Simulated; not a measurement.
# Elastic moduli and sound velocities of polycrystalline iridium from computed single-crystal constants

An engineer who designs a part in iridium, or inspects it by ultrasound, needs the moduli and sound velocities of a material made of many grains. A calculation delivers the constants of one face-centred cubic crystal. The task is to get from one to the other for a dense, randomly oriented polycrystal, to check that the crystal is mechanically stable, and to compare with measurement.

| quantity | symbol | value | unit | origin |
| --- | --- | --- | --- | --- |
| elastic constant C₁₁, ions relaxed, 0 K | C_11 | 675.8 | GPa | computed [1] |
| elastic constant C₁₂, ions relaxed, 0 K | C_12 | 271.4 | GPa | computed [1] |
| elastic constant C₄₄, ions relaxed, 0 K | C_44 | 295.5 | GPa | computed [1] |
| mean atomic mass | M̄ | 192.22 | u | tabulated atomic mass (natural abundance) |
| volume an atom | V_a | 13.836 | Å³ | computed [1] |
| computed cubic lattice constant | a | 3.8108 | Å | computed [1] |

[1] Computed: unnamed code, DFT LDA, scalar-relativistic, plane waves, PAW.

Constants: u = 1.6605×10⁻²⁷ kg.

The starting structure came from the Crystallography Open Database and was relaxed before the elastic constants were computed.

The runs behind the computed values (settings):

| task | program | k mesh | cutoff | occupations | volume an atom (Å³) | gap on the mesh (eV) |
| --- | --- | --- | --- | --- | --- | --- |
| elastic | unnamed code | 56×56×56 | 420 eV | methfessel-paxton 0.25 eV | 13.836 | none |

## A student's solution (contains a mistake)

A cubic crystal is stable if C₁₁ − C₁₂, C₄₄ and the bulk modulus K are all positive.

C₁₁ − C₁₂ = 675.8 − 271.4 = 404.4 GPa

K = (C₁₁ + 2C₁₂)/3 = (675.8 + 2 × 271.4)/3 = 406.2 GPa

C₄₄ is positive as well, so the crystal is stable. C₄₄ is also the constant that belongs to shear. If all grains are strained alike, the polycrystal therefore has the shear modulus

Gᵥ = C₄₄ = 295.5 GPa

Young's modulus, Poisson's ratio and the sound velocities follow when this value is put into the formulas for an isotropic solid.

## Tutor's comments: a cubic crystal has two shear stiffnesses

The stability test and K are right. The shear modulus is not. C₄₄ describes shear of the cube faces along the cube edges. Shear that stretches one cube axis and shortens another meets the modulus (C₁₁ − C₁₂)/2. Randomly oriented grains are sheared in both ways, so both stiffnesses must enter.

The data give the warning. The two moduli agree only in an isotropic crystal, where 2C₄₄ = C₁₁ − C₁₂. Here 2C₄₄ is 2 × 295.5 GPa, well above the 404.4 GPa of C₁₁ − C₁₂. C₄₄ is the stiffer of the two, and an average cannot equal its largest member.

## Strain energy and stability

The starting point is the energy density ½ C_ij ε_i ε_j. For a cubic crystal it separates into independent parts:

U = ½ [Kθ² + (C₁₁ − C₁₂)(e₁² + e₂²) + 2C₄₄(e₃² + e₄² + e₅²)]

Here θ is the relative change of volume, and e₁ to e₅ are the five normalised strains that keep the volume. U is positive for every strain exactly when the three coefficients are positive, which is Born's criterion. It covers uniform strains only, not distortions that vary from cell to cell.

## Bounds for the polycrystal

An isotropic solid has the single coefficient 2G for all five shear strains.

Voigt's approximation gives every grain the same strain. Averaging over orientations spreads the five coefficients evenly, so 2G becomes their mean:

Gᵥ = (C₁₁ − C₁₂ + 3C₄₄)/5

Reuss's approximation gives every grain the same stress. The inverse coefficients are then averaged:

Gᵣ = 5(C₁₁ − C₁₂)C₄₄ / [4C₄₄ + 3(C₁₁ − C₁₂)]

The true fields minimise the energy, so the first is an upper bound and the second a lower one. Hill's value G is their mean, a convention rather than a theorem. K needs no averaging: under pressure a cubic grain shrinks equally in all directions, and its neighbours fit whatever their orientation.

## The working redone

Gᵥ = (675.8 − 271.4 + 3 × 295.5)/5 = 258.2 GPa

The student's value lies 37.3 GPa above this upper bound, which no random polycrystal can exceed.

Gᵣ = 5 × 404.4 × 295.5 / (4 × 295.5 + 3 × 404.4) = 249.5 GPa

G = (258.2 + 249.5)/2 = 253.8 GPa (worked out from the unrounded bounds)

Young's modulus and Poisson's ratio follow from K and G:

E = 9KG/(3K + G) = 9 × 406.2 × 253.8 / (3 × 406.2 + 253.8) = 630.2 GPa

ν = (3K − 2G)/[2(3K + G)] = (3 × 406.2 − 2 × 253.8) / [2 × (3 × 406.2 + 253.8)] = 0.241

The universal anisotropy index is zero for an isotropic crystal. With equal Voigt and Reuss bulk moduli,

Aᵁ = 5Gᵥ/Gᵣ + 1 − 6 = 5 × 258.2/249.5 + 1 − 6 = 0.17

The anisotropy is moderate, and the bounds are only 8.7 GPa apart. Shear constants of metals converge slowly with the k mesh and the smearing. An error of 5 % in C₄₄ would move G by about 3 %, roughly as much as the distance between the bounds. The averaging is therefore not the main source of doubt.

The density follows from the mean atomic mass and the volume per atom, with 1 Å³ = 10⁻³⁰ m³:

ρ = M̄u/Vₐ = 192.22 × 1.6605×10⁻²⁷ / (13.836×10⁻³⁰) = 23070 kg/m³

For wavelengths much longer than the grains, with 1 GPa = 10⁹ Pa,

vₗ = √[(K + 4G/3)/ρ] = √[(406.2 + 4 × 253.8/3) × 10⁹ / 23070] = 5681 m/s

vₜ = √(G/ρ) = √(253.8 × 10⁹ / 23070) = 3317 m/s

## Compression measurements and the LDA volume

| quantity | by hand | reference | unit | hand value less reference |
| --- | --- | --- | --- | --- |
| bulk modulus, against measurement (B0 at ambient pressure, third-order Birch-Murnaghan) | 406.2 | 339 (a) | GPa | +67.2 (+19.8 %) |
| computed lattice constant, against measurement (for the size of the functional's volume error) | 3.8108 | 3.838 (b) | Å | −0.027 (−0.7 %) |

(a) Measured: "Phase stability and electronic structure of iridium metal at the megabar range" (2019, PubMed Central 6586894); high-pressure powder XRD, equation of state fit; Ir powder in He medium, compressed to 137 GPa; from equation-of-state fit to compression data up to about 140 GPa; correlated with B0' = 5.3; not quite like for like: wide or extrapolated fit; stated uncertainty 0.88 %.

(b) Measured: "Strong-coupling superconductivity of SrIr2 and SrRh2: Phonon engineering of metallic Ir and Rh" (2021, arXiv:2108.03692).

The computed bulk modulus is 67.2 GPa, or 19.8 %, above the value fitted to X-ray compression data. The lattice constant helps to explain this. The local density approximation (LDA) overbinds, and the computed cell is 0.7 % too short, so its volume is about 2 % too small. From K = −V dP/dV and K′ = dK/dP,

dK/K = −K′ dV/V

With the measured K′ of 5.3, the small volume alone raises K by about 11 %. This argument accounts for roughly half of the excess. It already includes the softening that comes with thermal and zero-point expansion, because the measured cell contains that expansion.

The rest is not settled. Part may be LDA stiffness that remains at the correct volume. Part may lie in the reference: its fit extends to about 140 GPa, and its bulk modulus is correlated with K′. A smaller K′ fitted to the same data would give a larger bulk modulus, perhaps by a few per cent. The stated uncertainty of 0.88 % need not cover that choice. Both causes are conjectures here.

Only K is tested against a measured modulus. G and E are probably too high as well, since the shear constants also stiffen in a compressed cell. If the moduli are 10 to 20 % too high, the velocities are too high by roughly 4 to 8 %, because they vary as the square root of modulus over density and the density is about 2 % too high. Poisson's ratio depends only on G/K and suffers less from a common error. In real parts, pores lower the moduli, and the texture left by rolling or drawing makes them depend on direction.

## The next calculation

The next step is to recompute the three constants with a gradient-corrected functional made for solids, such as PBEsol, in its own relaxed cell, and to add the vibrational free energy at room temperature. The first change should enlarge the cell and lower K, G, E and both velocities; the second should lower them further, by a few per cent in the moduli. A denser k mesh with smaller smearing would test C₄₄, but the sign of that correction cannot be told in advance.

Wall times in the study that this comes from, which may hold more runs than are used here (LDA, Ir, 1 atom, k-mesh 56×56×56, cutoff 420 eV), all on 4 threads of Arm Neoverse V1, shared host:

| run | wall time |
| --- | --- |
| cell relaxation | 72 s |
| elastic constants | 5.1 min |
